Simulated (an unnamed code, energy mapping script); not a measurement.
# CrI2: exchange couplings from total energies, part 2 of 2

Wanted: the magnetic order of CrI2, its couplings and an estimate of its ordering temperature, by LDA+U (3.5 eV).

LDA with U = 3.5 eV on Cr d, ortho-atomic projectors; plane waves, U on orthogonalised atomic orbitals unless named otherwise, collinear spin, no spin–orbit coupling.

So far. Step 5 (Run 3 (parallel; cell B, 6 atoms)): The run ends ferromagnetic. For each magnetic atom its energy differs from the parallel run of the first cell by 0.17 meV, an error that one common reference would have brought in. Step 6 (Run 4 (compensated +−; cell B, 6 atoms)): The run ends antiferromagnetic, 2.52 meV a magnetic atom below the parallel order of its cell.

### Step 7. Run 5 (parallel; cell C, 9 atoms)

A new cell needs its own zero of energy.

File input.yaml:

```yaml
crystal:
  lattice:
    - [-3.935452, 1.973483, 0.0]
    - [0.462957, 1.973483, 7.313896]
    - [3.935452, 9.867415, 0.0]
  atoms:
    - { symbol: Cr, position: [0.666666667, 0.0, 0.666666667], spin: 3.0 }
    - { symbol: Cr, position: [0.333333333, 0.0, 0.333333333], spin: 3.0 }
    - { symbol: Cr, position: [0.0, 0.0, 0.0], spin: 3.0 }
    - { symbol: I, position: [0.723887, 0.776738, 0.499875] }
    - { symbol: I, position: [0.390553667, 0.776738, 0.166541667] }
    - { symbol: I, position: [0.057220333, 0.776738, 0.833208333] }
    - { symbol: I, position: [0.609446333, 0.223262, 0.833458333] }
    - { symbol: I, position: [0.276113, 0.223262, 0.500125] }
    - { symbol: I, position: [0.942779667, 0.223262, 0.166791667] }
magnetization:
  spin_polarized: true
kpoints:
  mp_grid: { grid: [6, 4, 3] }
hamiltonian:
  xc: lda
  hubbard:
    sites:
      - { species: Cr, l: d, u_eff: 3.5 }
      - { site: 0, l: d, u_eff: 3.5, starting_ns: [{ spin: up, occupation_matrix: cr1_major }, { spin: down, occupation_matrix: cr1_minor }] }
      - { site: 1, l: d, u_eff: 3.5, starting_ns: [{ spin: up, occupation_matrix: cr1_major }, { spin: down, occupation_matrix: cr1_minor }] }
      - { site: 2, l: d, u_eff: 3.5, starting_ns: [{ spin: up, occupation_matrix: cr1_major }, { spin: down, occupation_matrix: cr1_minor }] }
    projectors: ortho-atomic
    occupation_matrices:
      cr1_major:
        matrix:
          - [0.995, 0.001, 0.0, 0.0, 0.0]
          - [0.001, 0.99, 0.0, -0.004, 0.0]
          - [0.0, 0.0, 0.602, 0.0, 0.234]
          - [0.0, -0.004, 0.0, 0.991, 0.0]
          - [0.0, 0.0, 0.234, 0.0, 0.856]
      cr1_minor:
        matrix:
          - [0.032, -0.006, 0.0, 0.002, 0.0]
          - [-0.006, 0.045, 0.0, 0.012, 0.0]
          - [0.0, 0.0, 0.135, 0.0, -0.064]
          - [0.002, 0.012, 0.0, 0.045, 0.0]
          - [0.0, 0.0, -0.064, 0.0, 0.068]
scf:
  occupations: { method: fermi_dirac, width: 0.05 }
output:
  eigenvalues: true
```

On the command line:

```console
$ dft run input.yaml --threads 4 --pin off --max-ram 8192MiB --backend cpu --events-out ev --progress --plain --runs-dir out
```

Numbers of over 12 decimals in the logs are rounded to 6 here.

The program printed:

```text
[...]
Crystal: 9 atoms, lattice volume = 340.822 Å³
Basis set: ecut = 420 eV, 6669 PW (Γ)
Bands: 92, of which v1, the nominal top of the filled ones, is band 72 counted from 1 (71 counted from 0)
Symmetry: 6 space group operations
[...]
k-points: 38 of 72
[...]
Starting moments: Σ|m| = 9 μB on 3 of 9 sites
[...]
k-point 0 ↑: bands = [... 68 lower, 3.1499, 3.1499, 3.7161, 3.7161, 3.8494, 3.9709, 4.0769, 4.6940, ... 16 higher]
  k-point 1 ↑: bands = [... 68 lower, 3.3645, 3.3752, 3.5617, 3.6812, 3.8408, 4.0586, 4.1301, 4.5872, ... 16 higher]
  k-point 2 ↑: bands = [... 68 lower, 3.1947, 3.2497, 3.4835, 3.7246, 3.8037, 3.9560, 4.0194, 4.5995, ... 16 higher]
  k-point 37 ↓: bands = [... 68 lower, 8.6593, 8.6622, 8.7161, 8.8041, 8.8401, 8.9786, 9.0325, 9.1918, ... 16 higher]
Occupation matrices written to <dir>
[key lines of the parts left out:]
SCF converged after 12 iterations
Magnetization: 12.0000 μB (78.0000 up, 66.0000 down)
Free energy (F): -54101.049671 eV
Fermi energy:    5.304096 eV
```

Elapsed: 51 s, on 4 threads of Arm Neoverse V1, shared host; peak memory 2.3 GiB.

The run ends ferromagnetic. For each magnetic atom its energy differs from the parallel run of the first cell by 0.00 meV, an error that one common reference would have brought in.

### Step 8. Run 6 (uncompensated ++−; cell C, 9 atoms)

This order reverses 1.33 of the 2 neighbours at 3.95 Å, 1.33 of the 4 neighbours at 4.40 Å and 2.67 of the 4 neighbours at 7.11 Å, counted for an average magnetic atom.

Edit input.yaml of step 7 so:

```diff
@@ -8,3 +8,3 @@
     - { symbol: Cr, position: [0.333333333, 0.0, 0.333333333], spin: 3.0 }
-    - { symbol: Cr, position: [0.0, 0.0, 0.0], spin: 3.0 }
+    - { symbol: Cr, position: [0.0, 0.0, 0.0], spin: -3.0 }
     - { symbol: I, position: [0.723887, 0.776738, 0.499875] }
@@ -26,3 +26,3 @@
       - { site: 1, l: d, u_eff: 3.5, starting_ns: [{ spin: up, occupation_matrix: cr1_major }, { spin: down, occupation_matrix: cr1_minor }] }
-      - { site: 2, l: d, u_eff: 3.5, starting_ns: [{ spin: up, occupation_matrix: cr1_major }, { spin: down, occupation_matrix: cr1_minor }] }
+      - { site: 2, l: d, u_eff: 3.5, starting_ns: [{ spin: up, occupation_matrix: cr1_minor }, { spin: down, occupation_matrix: cr1_major }] }
     projectors: ortho-atomic
```

The program printed:

```text
[...]
Crystal: 9 atoms, lattice volume = 340.822 Å³
Basis set: ecut = 420 eV, 6669 PW (Γ)
Bands: 92, of which v1, the nominal top of the filled ones, is band 72 counted from 1 (71 counted from 0)
Symmetry: 2 space group operations
[...]
k-points: 38 of 72
[...]
Starting moments: Σ|m| = 9 μB on 3 of 9 sites
[...]
k-point 0 ↑: bands = [... 68 lower, 3.8360, 3.8509, 3.9862, 4.0803, 4.6364, 4.6916, 6.1800, 6.3645, ... 16 higher]
  k-point 1 ↑: bands = [... 68 lower, 3.6739, 3.8395, 3.8800, 4.1433, 4.6111, 4.6616, 6.0779, 6.2853, ... 16 higher]
  k-point 2 ↑: bands = [... 68 lower, 3.7970, 3.8363, 3.9713, 4.0239, 4.6278, 4.6625, 6.0235, 6.3235, ... 16 higher]
  k-point 37 ↓: bands = [... 68 lower, 3.6600, 4.4423, 6.1812, 8.1107, 8.5671, 8.6169, 8.7300, 8.8621, ... 16 higher]
Occupation matrices written to <dir>
[key lines of the parts left out:]
SCF converged after 13 iterations
Magnetization: 4.0000 μB (74.0000 up, 70.0000 down)
Free energy (F): -54101.047147 eV
Fermi energy:    5.265319 eV
```

Wall time 51 s (4 threads); peak memory 2.2 GiB; 3.3 min of CPU time.

The run ends ferrimagnetic, 0.84 meV a magnetic atom above the parallel order of its cell.

### Step 9. Run 7 (parallel; cell D, 9 atoms)

The parallel order again, as the reference for this cell.

This run holds the same structure in another cell (a 4.403 → 3.947 Å, c 10.623 → 11.970 Å, α 74.7 → 84.1°, β 85.1 → 80.5°, γ 86.4 → 74.9°).

File input.yaml:

```yaml
crystal:
  lattice:
    - [0.0, 3.946966, 0.0]
    - [0.462957, 1.973483, 7.313896]
    - [11.806356, 1.973483, 0.0]
  atoms:
    - { symbol: Cr, position: [0.0, 0.0, 0.0], spin: 3.0 }
    - { symbol: Cr, position: [0.333333333, 0.0, 0.333333333], spin: 3.0 }
    - { symbol: Cr, position: [0.666666667, 0.0, 0.666666667], spin: 3.0 }
    - { symbol: I, position: [0.648966333, 0.776738, 0.925329333] }
    - { symbol: I, position: [0.982299667, 0.776738, 0.258662667] }
    - { symbol: I, position: [0.315633, 0.776738, 0.591996] }
    - { symbol: I, position: [0.684367, 0.223262, 0.408004] }
    - { symbol: I, position: [0.017700333, 0.223262, 0.741337333] }
    - { symbol: I, position: [0.351033667, 0.223262, 0.074670667] }
magnetization:
  spin_polarized: true
kpoints:
  mp_grid: { grid: [7, 7, 7] }
hamiltonian:
  xc: lda
  hubbard:
    sites:
      - { species: Cr, l: d, u_eff: 3.5 }
      - { site: 0, l: d, u_eff: 3.5, starting_ns: [{ spin: up, occupation_matrix: cr1_major }, { spin: down, occupation_matrix: cr1_minor }] }
      - { site: 1, l: d, u_eff: 3.5, starting_ns: [{ spin: up, occupation_matrix: cr1_major }, { spin: down, occupation_matrix: cr1_minor }] }
      - { site: 2, l: d, u_eff: 3.5, starting_ns: [{ spin: up, occupation_matrix: cr1_major }, { spin: down, occupation_matrix: cr1_minor }] }
    projectors: ortho-atomic
    occupation_matrices:
      cr1_major:
        matrix:
          - [0.995, 0.001, 0.0, 0.0, 0.0]
          - [0.001, 0.99, 0.0, -0.004, 0.0]
          - [0.0, 0.0, 0.602, 0.0, 0.234]
          - [0.0, -0.004, 0.0, 0.991, 0.0]
          - [0.0, 0.0, 0.234, 0.0, 0.856]
      cr1_minor:
        matrix:
          - [0.032, -0.006, 0.0, 0.002, 0.0]
          - [-0.006, 0.045, 0.0, 0.012, 0.0]
          - [0.0, 0.0, 0.135, 0.0, -0.064]
          - [0.002, 0.012, 0.0, 0.045, 0.0]
          - [0.0, 0.0, -0.064, 0.0, 0.068]
scf:
  occupations: { method: fermi_dirac, width: 0.05 }
output:
  eigenvalues: true
```

The program printed:

```text
[...]
Crystal: 9 atoms, lattice volume = 340.822 Å³
Basis set: ecut = 420 eV, 6687 PW (Γ)
Bands: 92, of which v1, the nominal top of the filled ones, is band 72 counted from 1 (71 counted from 0)
Symmetry: 12 space group operations
[...]
k-points: 100 of 343
[...]
Starting moments: Σ|m| = 9 μB on 3 of 9 sites
[...]
k-point 0 ↑: bands = [... 68 lower, 3.4614, 3.4614, 3.6043, 3.6043, 3.8495, 3.9710, 4.0769, 4.3294, ... 16 higher]
  k-point 1 ↑: bands = [... 68 lower, 3.3423, 3.5250, 3.5864, 3.6872, 3.8396, 3.9623, 4.0670, 4.2844, ... 16 higher]
  k-point 2 ↑: bands = [... 68 lower, 3.4597, 3.4865, 3.7510, 3.7665, 3.7954, 3.9366, 4.0652, 4.2305, ... 16 higher]
  k-point 99 ↓: bands = [... 68 lower, 8.7313, 8.7313, 8.7954, 8.9429, 8.9429, 8.9954, 8.9997, 9.1097, ... 16 higher]
Occupation matrices written to <dir>
[key lines of the parts left out:]
SCF converged after 13 iterations
Magnetization: 12.0000 μB (78.0000 up, 66.0000 down)
Free energy (F): -54101.049236 eV
Fermi energy:    5.303250 eV
```

Wall time 2.3 min (4 threads); peak memory 4.4 GiB; 9 min of CPU time.

The run ends ferromagnetic. For each magnetic atom its energy differs from the parallel run of the first cell by 0.15 meV, an error that one common reference would have brought in.

### Step 10. Order 8: uncompensated ++−, cell D of 9 atoms

This order reverses 0 of the 2 neighbours at 3.95 Å, 2.67 of the 4 neighbours at 4.40 Å and 2.67 of the 4 neighbours at 7.11 Å, counted for an average magnetic atom.

Edit input.yaml of step 9 so:

```diff
@@ -8,3 +8,3 @@
     - { symbol: Cr, position: [0.333333333, 0.0, 0.333333333], spin: 3.0 }
-    - { symbol: Cr, position: [0.666666667, 0.0, 0.666666667], spin: 3.0 }
+    - { symbol: Cr, position: [0.666666667, 0.0, 0.666666667], spin: -3.0 }
     - { symbol: I, position: [0.648966333, 0.776738, 0.925329333] }
@@ -26,3 +26,3 @@
       - { site: 1, l: d, u_eff: 3.5, starting_ns: [{ spin: up, occupation_matrix: cr1_major }, { spin: down, occupation_matrix: cr1_minor }] }
-      - { site: 2, l: d, u_eff: 3.5, starting_ns: [{ spin: up, occupation_matrix: cr1_major }, { spin: down, occupation_matrix: cr1_minor }] }
+      - { site: 2, l: d, u_eff: 3.5, starting_ns: [{ spin: up, occupation_matrix: cr1_minor }, { spin: down, occupation_matrix: cr1_major }] }
     projectors: ortho-atomic
```

The program printed:

```text
[...]
Crystal: 9 atoms, lattice volume = 340.822 Å³
Basis set: ecut = 420 eV, 6687 PW (Γ)
Bands: 92, of which v1, the nominal top of the filled ones, is band 72 counted from 1 (71 counted from 0)
Symmetry: 4 space group operations
[...]
k-points: 100 of 343
[...]
Starting moments: Σ|m| = 9 μB on 3 of 9 sites
[...]
k-point 0 ↑: bands = [... 68 lower, 3.7241, 3.8493, 3.9877, 4.0811, 4.3325, 4.5726, 6.3716, 6.4264, ... 16 higher]
  k-point 1 ↑: bands = [... 68 lower, 3.7073, 3.8390, 3.9783, 4.0781, 4.3239, 4.5179, 6.3708, 6.4272, ... 16 higher]
  k-point 2 ↑: bands = [... 68 lower, 3.7732, 3.8100, 3.9513, 4.0875, 4.3009, 4.3803, 6.3691, 6.4288, ... 16 higher]
  k-point 99 ↓: bands = [... 68 lower, 4.0305, 4.3245, 6.1876, 8.3815, 8.5774, 8.7241, 8.7665, 8.8965, ... 16 higher]
Occupation matrices written to <dir>
[key lines of the parts left out:]
SCF converged after 14 iterations
Magnetization: 4.0000 μB (74.0000 up, 70.0000 down)
Free energy (F): -54101.051924 eV
Fermi energy:    5.208818 eV
```

The job ended after 3.1 min (4 threads; peak memory 4.5 GiB; 12 min of CPU time).

The run ends ferrimagnetic, 0.90 meV a magnetic atom below the parallel order of its cell.

### Step 11. Order 9: parallel, cell E of 9 atoms

The parallel order again, as the reference for this cell.

This run holds the same structure in another cell (a 3.947 → 7.109 Å, b 7.590 → 7.109 Å, c 11.970 → 7.590 Å, α 84.1 → 79.5°, β 80.5 → 75.5°, γ 74.9 → 67.2°).

File input.yaml:

```yaml
crystal:
  lattice:
    - [-3.935452, 5.920449, 0.0]
    - [3.935452, 5.920449, 0.0]
    - [-0.462957, 1.973483, -7.313896]
  atoms:
    - { symbol: Cr, position: [0.666666667, 0.666666667, 0.0], spin: 3.0 }
    - { symbol: Cr, position: [0.333333333, 0.333333333, 0.0], spin: 3.0 }
    - { symbol: Cr, position: [0.0, 0.0, 0.0], spin: 3.0 }
    - { symbol: I, position: [0.908129, 0.684117, 0.223262] }
    - { symbol: I, position: [0.574795667, 0.350783667, 0.223262] }
    - { symbol: I, position: [0.241462333, 0.017450333, 0.223262] }
    - { symbol: I, position: [0.091871, 0.315883, 0.776738] }
    - { symbol: I, position: [0.758537667, 0.982549667, 0.776738] }
    - { symbol: I, position: [0.425204333, 0.649216333, 0.776738] }
magnetization:
  spin_polarized: true
kpoints:
  mp_grid: { grid: [4, 4, 4] }
hamiltonian:
  xc: lda
  hubbard:
    sites:
      - { species: Cr, l: d, u_eff: 3.5 }
      - { site: 0, l: d, u_eff: 3.5, starting_ns: [{ spin: up, occupation_matrix: cr1_major }, { spin: down, occupation_matrix: cr1_minor }] }
      - { site: 1, l: d, u_eff: 3.5, starting_ns: [{ spin: up, occupation_matrix: cr1_major }, { spin: down, occupation_matrix: cr1_minor }] }
      - { site: 2, l: d, u_eff: 3.5, starting_ns: [{ spin: up, occupation_matrix: cr1_major }, { spin: down, occupation_matrix: cr1_minor }] }
    projectors: ortho-atomic
    occupation_matrices:
      cr1_major:
        matrix:
          - [0.995, 0.001, 0.0, 0.0, 0.0]
          - [0.001, 0.99, 0.0, -0.004, 0.0]
          - [0.0, 0.0, 0.602, 0.0, 0.234]
          - [0.0, -0.004, 0.0, 0.991, 0.0]
          - [0.0, 0.0, 0.234, 0.0, 0.856]
      cr1_minor:
        matrix:
          - [0.032, -0.006, 0.0, 0.002, 0.0]
          - [-0.006, 0.045, 0.0, 0.012, 0.0]
          - [0.0, 0.0, 0.135, 0.0, -0.064]
          - [0.002, 0.012, 0.0, 0.045, 0.0]
          - [0.0, 0.0, -0.064, 0.0, 0.068]
scf:
  occupations: { method: fermi_dirac, width: 0.05 }
output:
  eigenvalues: true
```

The program printed:

```text
[...]
Crystal: 9 atoms, lattice volume = 340.822 Å³
Basis set: ecut = 420 eV, 6639 PW (Γ)
Bands: 92, of which v1, the nominal top of the filled ones, is band 72 counted from 1 (71 counted from 0)
Symmetry: 6 space group operations
[...]
k-points: 36 of 64
[...]
Starting moments: Σ|m| = 9 μB on 3 of 9 sites
[...]
k-point 0 ↑: bands = [... 68 lower, 3.1194, 3.1194, 3.4763, 3.4763, 3.8495, 3.9709, 4.0769, 4.3454, ... 16 higher]
  k-point 1 ↑: bands = [... 68 lower, 3.1114, 3.1210, 3.4124, 3.4835, 3.4920, 3.9560, 4.0194, 4.3424, ... 16 higher]
  k-point 2 ↑: bands = [... 68 lower, 3.1116, 3.1146, 3.1146, 3.4303, 3.4303, 3.9410, 3.9807, 4.3511, ... 16 higher]
  k-point 35 ↓: bands = [... 68 lower, 8.6498, 8.8039, 8.8039, 8.8807, 8.8815, 8.8815, 8.9754, 9.0274, ... 16 higher]
Occupation matrices written to <dir>
[key lines of the parts left out:]
SCF converged after 12 iterations
Magnetization: 12.0000 μB (78.0000 up, 66.0000 down)
Free energy (F): -54101.049567 eV
Fermi energy:    5.310143 eV
```

It took 42 s on 4 threads; peak memory 2.1 GiB.

The run ends ferromagnetic. For each magnetic atom its energy differs from the parallel run of the first cell by 0.04 meV, an error that one common reference would have brought in.

### Step 12. Uncompensated ++− start in cell E (9 atoms)

This order reverses 1.33 of the 2 neighbours at 3.95 Å, 2.67 of the 4 neighbours at 4.40 Å and 0 of the 4 neighbours at 7.11 Å, counted for an average magnetic atom.

Edit input.yaml of step 11 so:

```diff
@@ -8,3 +8,3 @@
     - { symbol: Cr, position: [0.333333333, 0.333333333, 0.0], spin: 3.0 }
-    - { symbol: Cr, position: [0.0, 0.0, 0.0], spin: 3.0 }
+    - { symbol: Cr, position: [0.0, 0.0, 0.0], spin: -3.0 }
     - { symbol: I, position: [0.908129, 0.684117, 0.223262] }
@@ -26,3 +26,3 @@
       - { site: 1, l: d, u_eff: 3.5, starting_ns: [{ spin: up, occupation_matrix: cr1_major }, { spin: down, occupation_matrix: cr1_minor }] }
-      - { site: 2, l: d, u_eff: 3.5, starting_ns: [{ spin: up, occupation_matrix: cr1_major }, { spin: down, occupation_matrix: cr1_minor }] }
+      - { site: 2, l: d, u_eff: 3.5, starting_ns: [{ spin: up, occupation_matrix: cr1_minor }, { spin: down, occupation_matrix: cr1_major }] }
     projectors: ortho-atomic
```

The program printed:

```text
[...]
Crystal: 9 atoms, lattice volume = 340.822 Å³
Basis set: ecut = 420 eV, 6639 PW (Γ)
Bands: 92, of which v1, the nominal top of the filled ones, is band 72 counted from 1 (71 counted from 0)
Symmetry: 2 space group operations
[...]
k-points: 36 of 64
[...]
Starting moments: Σ|m| = 9 μB on 3 of 9 sites
[...]
k-point 0 ↑: bands = [... 68 lower, 3.6397, 3.8501, 3.9857, 4.0797, 4.3432, 4.5425, 5.9394, 6.2835, ... 16 higher]
  k-point 1 ↑: bands = [... 68 lower, 3.4952, 3.6712, 3.9706, 4.0226, 4.3454, 4.5822, 5.9702, 6.3073, ... 16 higher]
  k-point 2 ↑: bands = [... 68 lower, 3.4670, 3.6843, 3.9554, 3.9838, 4.3499, 4.6116, 6.0089, 6.3225, ... 16 higher]
  k-point 35 ↓: bands = [... 68 lower, 4.0565, 4.3814, 6.1209, 8.0792, 8.6431, 8.7899, 8.7978, 8.8454, ... 16 higher]
Occupation matrices written to <dir>
[key lines of the parts left out:]
SCF converged after 13 iterations
Magnetization: 4.0000 μB (74.0000 up, 70.0000 down)
Free energy (F): -54101.049712 eV
Fermi energy:    5.231115 eV
```

Elapsed: 45 s, on 4 threads; peak memory 2.2 GiB.

The run ends ferrimagnetic, 0.05 meV a magnetic atom below the parallel order of its cell.

### Step 13. The fit

Each energy difference is a sum of couplings weighted by the pairs that the order reverses. A few near shells are fitted to the differences by least squares. Energies are those extrapolated to zero occupation width, not the free energies F.

The orders side by side; each is measured from the parallel order in the same cell and on the same mesh:

| order | atoms | energy (meV a magnetic atom) | moments (μB) | moments kept as typed | opposed neighbours at 3.95, 4.40, 7.11 Å |
| --- | --- | --- | --- | --- | --- |
| parallel in cell A | 6 | 0.00 | 3.76 | yes | 0, 0, 0 |
| compensated +− in cell A | 6 | 4.52 | 3.74 | yes | 2, 2, 2 |
| parallel in cell B | 6 | 0.00 | 3.76 | yes | 0, 0, 0 |
| compensated +− in cell B | 6 | -2.52 | 3.75 | yes | 0, 4, 4 |
| parallel in cell C | 9 | 0.00 | 3.76 | yes | 0, 0, 0 |
| uncompensated ++− in cell C | 9 | 0.84 | 3.75 to 3.75 | yes | 1.33, 1.33, 2.67 |
| parallel in cell D | 9 | 0.00 | 3.76 | yes | 0, 0, 0 |
| uncompensated ++− in cell D | 9 | -0.90 | 3.75 | yes | 0, 2.67, 2.67 |
| parallel in cell E | 9 | 0.00 | 3.76 | yes | 0, 0, 0 |
| uncompensated ++− in cell E | 9 | -0.05 | 3.75 to 3.75 | yes | 1.33, 2.67, 0 |

Couplings from the energies, with E = −Σ J e·e over ordered pairs:

| pair | distance (Å) | neighbours | J (meV) |
| --- | --- | --- | --- |
| Cr–Cr | 3.95 | 2 | -1.11 |
| Cr–Cr | 4.40 | 4 | -1.97 |
| Cr–Cr | 7.11 | 4 | -0.816 |
| Cr–Cr | 8.10 | 2 | 5.02 |

These orders cannot tell some unfitted shells from fitted ones: the value at 3.95 Å holds J(3.95) + J(7.59) + J(9.01), the value at 4.40 Å holds J(4.40) + J(8.53) + 2 J(9.01), the value at 7.11 Å holds J(7.11) + J(9.01) and the value at 8.10 Å holds J(8.10) − J(8.53) − 4 J(9.01); other unfitted shells add to the values wholly or in part. No temperature is drawn.

The script's first fit left out a shell that the energies need; these couplings were computed anew from the same energies.

Limits of this fit: the pairs at 7.59 and 7.89 Å are left out of the fit, though near enough to matter; it misses the energies by up to 0.54 meV, so no temperature is drawn.

### Step 14. Against another level

The first set of orders, under PBE+U (3.5 eV), took 44 min of CPU time summed over its finished orders (seed run apart), these 41 min.

| quantity | this set | first set |
| --- | --- | --- |
| J at 3.95 Å, meV | -1.11 | -0.0826 |
| J at 4.40 Å, meV | -1.97 | -1.81 |
| J at 7.11 Å, meV | -0.816 | -0.697 |
| J at 8.10 Å, meV | 5.02 | 4.25 |

The coupling that led in the first set goes from 4.25 to 5.02 meV.

### Step 15. Summary of results

| Item | Value |
| --- | --- |
| lowest order tried | compensated +− in cell B |
| largest fitted value (a combination of shells), Cr–Cr at 8.10 Å | 5.02 meV |

Of the orders tried, CrI2 prefers the order “compensated +− in cell B” under LDA+U (3.5 eV), with 0 of 2 neighbours at 3.95 Å, 4 of 4 neighbours at 4.40 Å and 4 of 4 neighbours at 7.11 Å opposed. The coupling at 8.10 Å is 1.2 times that of the first set, at 0.94 times the CPU time. The largest fitted value is 5.0 meV, at 8.10 Å. It is a combination of shells that these orders cannot split, so neither its size nor its sign can be laid on that pair alone. The orders also reverse pairs at 7.59, 7.89 and 8.53 Å, which are not fitted, so the fitted values hold their part too. With 5 differences for 4 couplings the fit misses by 0.54 meV at most, which is not small: farther shells, terms beyond the Heisenberg form or the mesh can cause that. In the fitted orders moments change by up to 0.44 % against the parallel run of the same cell, so their size stays put. The pairs at 7.59, 7.89 and 8.53 Å are nearer than the strongest fitted shell or at most 15 % farther, and these orders do not fix their coupling, so no ordering temperature is given. With a near shell that the orders cannot separate, no temperature is given.

[Logs and program files are shortened in this print: banners, set-up blocks, solver, clock and traceback lines can be left out without a mark of their own.]

[Logs are printed without paths, hosts, clocks, repeated set-up lines and the standing remarks that a program may print on its own settings, such as how far it seeks lower states.]

[Hosts, paths, dates, database ids (printed as entryN), source tags and the programs' standing remarks are cut or masked in the printed files.]

[Where a cell is said to come from a database of computed structures, the database is the Materials Project.]
